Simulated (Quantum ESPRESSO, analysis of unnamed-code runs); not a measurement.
# Al2O3 (R-3c):V_O, the line between charges +2/+1 (Quantum ESPRESSO), part 2 of 2

How strongly does a change of charge (+2/+1) at V_O couple to the lattice of Al2O3 (R-3c)? Model: a cell of 80 host atoms with 1 O taken out.

Quantum ESPRESSO 7.5; Quantum ESPRESSO plane-wave DFT, PBE, GBRV 1.5 PBE potentials; two charge states of a defect supercell and the line between their minima.

So far: Set-up; Relaxation at charge +2; Relaxation at charge +1.

## Step 3: Relaxation at charge +1 (continued)

Level of this step: Quantum ESPRESSO plane-wave DFT, PBE, GBRV 1.5 PBE potentials; relaxation of all atoms of a defect supercell at fixed charge in a uniform background (Quantum ESPRESSO).

Relaxation path:

| step | energy less that of the first step (eV) |
| --- | --- |
| 0 | 0.0000 |
| 1 | -0.8583 |
| 2 | -1.0843 |
| 3 | -1.1391 |
| 4 | -1.1660 |
| 5 | -1.1778 |
| 6 | -1.1852 |
| 7 | -1.1889 |
| 8 | -1.1912 |
| 9 | -1.1925 |
| 10 | -1.1932 |
| 11 | -1.1935 |
| 12 | -1.1937 |

The atoms that moved most (Å):

```csv
atom,dx,dy,dz,length
Al53,0.069,-0.077,0.071,0.126
Al41,0.040,0.086,0.072,0.119
Al2,-0.094,-0.003,-0.070,0.117
Al52,0.034,-0.072,-0.049,0.093
O45,-0.051,-0.004,0.065,0.082
O16,0.007,0.062,-0.026,0.067
O54,0.013,-0.050,0.043,0.067
O76,0.044,-0.033,-0.034,0.064
```

Levels next to the filling edge at the end (bands from 1, the run's own zero):

```
spin  band  energy (eV)  filled by count
  up   185        6.959              yes
  up   186        7.096              yes
  up   187        7.096              yes
  up   188        7.139              yes
  up   189        9.498              yes
  up   190       13.251               no
  up   191       13.807               no
  up   192       14.342               no
  up   193       14.852               no
  up   194       15.545               no
down   184        6.957              yes
down   185        6.963              yes
down   186        7.100              yes
down   187        7.101              yes
down   188        7.143              yes
down   189       10.972               no
down   190       13.383               no
down   191       14.565               no
down   192       14.945               no
down   193       15.209               no
```

First to last step the energy falls by 1.194 eV; the largest move, 0.13 Å, is that of Al53.

## Step 4: Single points along the line

The straight line between the two minima reduces the change of structure to one coordinate; points past both ends test how harmonic the wells are.

R(λ) = R₀ + λ (R₁ − R₀), centre of mass held: λ = 0 is the minimum of charge +1, λ = 1 that of charge +2. One of the runs, charge +2 at λ = 0:

Input file pw.in:

```
&CONTROL
  calculation = 'scf'
  prefix = 'pwscf'
  outdir = './tmp'
  pseudo_dir = './pseudo'
  tprnfor = .true.
  disk_io = 'low'
/
&SYSTEM
  ibrav = 0
  nat = 79
  ntyp = 2
  ecutwfc = 45
  ecutrho = 360
  nbnd = 196
  occupations = 'smearing'
  smearing = 'fd'
  degauss = 0.00073499
  tot_charge = 2
  nosym = .true.
/
&ELECTRONS
  conv_thr = 8d-08
  electron_maxstep = 100
  mixing_beta = 0.5
  startingpot = 'file'
  startingwfc = 'file'
/
ATOMIC_SPECIES
Al    26.9815 al_pbe_v1.uspp.F.UPF
O     15.9990 o_pbe_v1.2.uspp.F.UPF
CELL_PARAMETERS angstrom
   4.8160594650    2.7805532811    8.7613170705
  -4.8160594650    2.7805532811    8.7613170705
   0.0000000000   -5.5611065621    8.7613170705
ATOMIC_POSITIONS crystal
Al     0.3225982532    0.3225805898    0.3227825669
Al     0.4133895199    0.4343298245    0.4224447955
[... 13 atom lines left out ...]
O      0.4754619308    0.1279133266    0.7707398063
[... 24 atom lines left out ...]
Al     0.8359939239    0.3278774322    0.3159468184
[... 10 atom lines left out ...]
Al     0.5696352789    0.0637964772    0.5804918802
Al     0.6797273589    0.1698146190    0.6865618317
[... 25 atom lines left out ...]
O      0.7738976401    0.9795865418    0.6224223163
K_POINTS gamma
```

The run is started by

```
$ OMP_NUM_THREADS=1 mpirun -n 8 pw.x -in pw.in > pw.out
```

Output:

```text
[shortened: banners, details of potentials and solvers, and blank lines are left out]
[banner, memory and clock lines left out]
     gamma-point specific algorithms are used
     one sub-group per band group will be used
     bravais-lattice index     =            0
     lattice parameter (alat)  =      19.6101  a.u.
     unit-cell volume          =    4750.5108 (a.u.)^3
     number of atoms/cell      =           79
     number of atomic types    =            2
     number of electrons       =       376.00
     number of Kohn-Sham states=          196
     kinetic-energy cutoff     =      45.0000  Ry
     charge density cutoff     =     360.0000  Ry
     scf convergence threshold =      8.0E-08
     mixing beta               =       0.5000
     number of iterations used =            8  plain     mixing
     Exchange-correlation= SLA  PW   PBE  PBE
                           (   1   4   3   4   0   0   0)
     crystal axes: (cart. coord. in units of alat)
[...]
The initial density is read from file :
     ./tmp/pwscf.save/charge-density
     Self-consistent Calculation
     iteration #  1     ecut=    45.00 Ry     beta= 0.50
[...]
total energy              =   -1743.88682103 Ry
     estimated scf accuracy    <       3.32221979 Ry
     iteration #  2     ecut=    45.00 Ry     beta= 0.50
[...]
total energy              =   -1744.24336566 Ry
     estimated scf accuracy    <       0.00000021 Ry
     iteration #  9     ecut=    45.00 Ry     beta= 0.50
[...]
k = 0.0000 0.0000 0.0000 ( 12117 PWs)   bands (ev):
   -11.7828 -11.0525 -11.0053 -10.8056 -10.7806 -10.7190 -10.6852 -10.6311
[...]
the Fermi energy is     8.3075 ev
!    total energy              =   -1744.24336569 Ry
     estimated scf accuracy    <       0.00000002 Ry
[...]
convergence has been achieved in   9 iterations
     Forces acting on atoms (cartesian axes, Ry/au):
     atom    1 type  1   force =    -0.01052722    0.00270826   -0.02094418
[...]
Total force =     0.261107     Total SCF correction =     0.000340
```

Energies over each state's relaxed minimum (eV):

```csv
λ,Q (amu½ Å),charge +2,charge +1
-0.4,-0.717,1.7686,0.1499
0,0.000,0.9160,0.0000
0.5,0.896,0.2319,0.2240
1,1.792,0.0000,0.8687
1.4,2.509,0.1511,1.6425
```

## Step 5: Configuration-coordinate diagram

Each curve is fitted by a parabola E = ½ Ω² Q² through its minimum; S = relaxation energy / ħΩ.

ΔQ = 1.792 amu½ Å, ΔR = 0.369 Å, modal mass 23.7 amu.

```
    state  ħΩ (meV)  relaxation energy (eV)      S  largest miss (meV)
charge +2      48.5                   0.916  18.87                10.4
charge +1      46.9                   0.869  18.52                23.2
```

## Step 6: Results

| Quantity | Value |
| --- | --- |
| ΔQ | 1.79 amu½ Å |
| relaxation energy of charge plus 2 | 0.92 eV |
| relaxation energy of charge plus 1 | 0.87 eV |
| Huang–Rhys factor of charge plus 1 | 18.5 |

**Reading.** The change of charge moves the atoms by ΔQ = 1.79 amu½ Å, and the cell's lattice takes up 0.92 eV (charge +2) and 0.87 eV (charge +1). From the minimum of charge +1 to that of charge +2 the largest moves are about 0.18 Å, by 2 Al atoms, 2.0 Å from the defect's centre. These are differences at fixed charge from uncorrected cell energies; ions beyond the cell can't answer, so in an ionic host they are too small. No level is placed here, since that needs the host's edges and a correction. Limits: one start from small random displacements, which can miss a deeper distorted minimum; one cell of 79 atoms at the zone centre, images 9.6 Å apart; that one point can miss the host's band edges, so a level near an edge may be bound by the sampling alone; PBE makes the gap too small and tends to spread out bound carriers.

[Logs are printed without paths, hosts, clocks, repeated set-up lines and the standing remarks that a program may print on its own settings, such as how far it seeks lower states.]

[Hosts, paths, dates, database ids (printed as entryN), source tags and the programs' standing remarks are cut or masked in the printed files.]
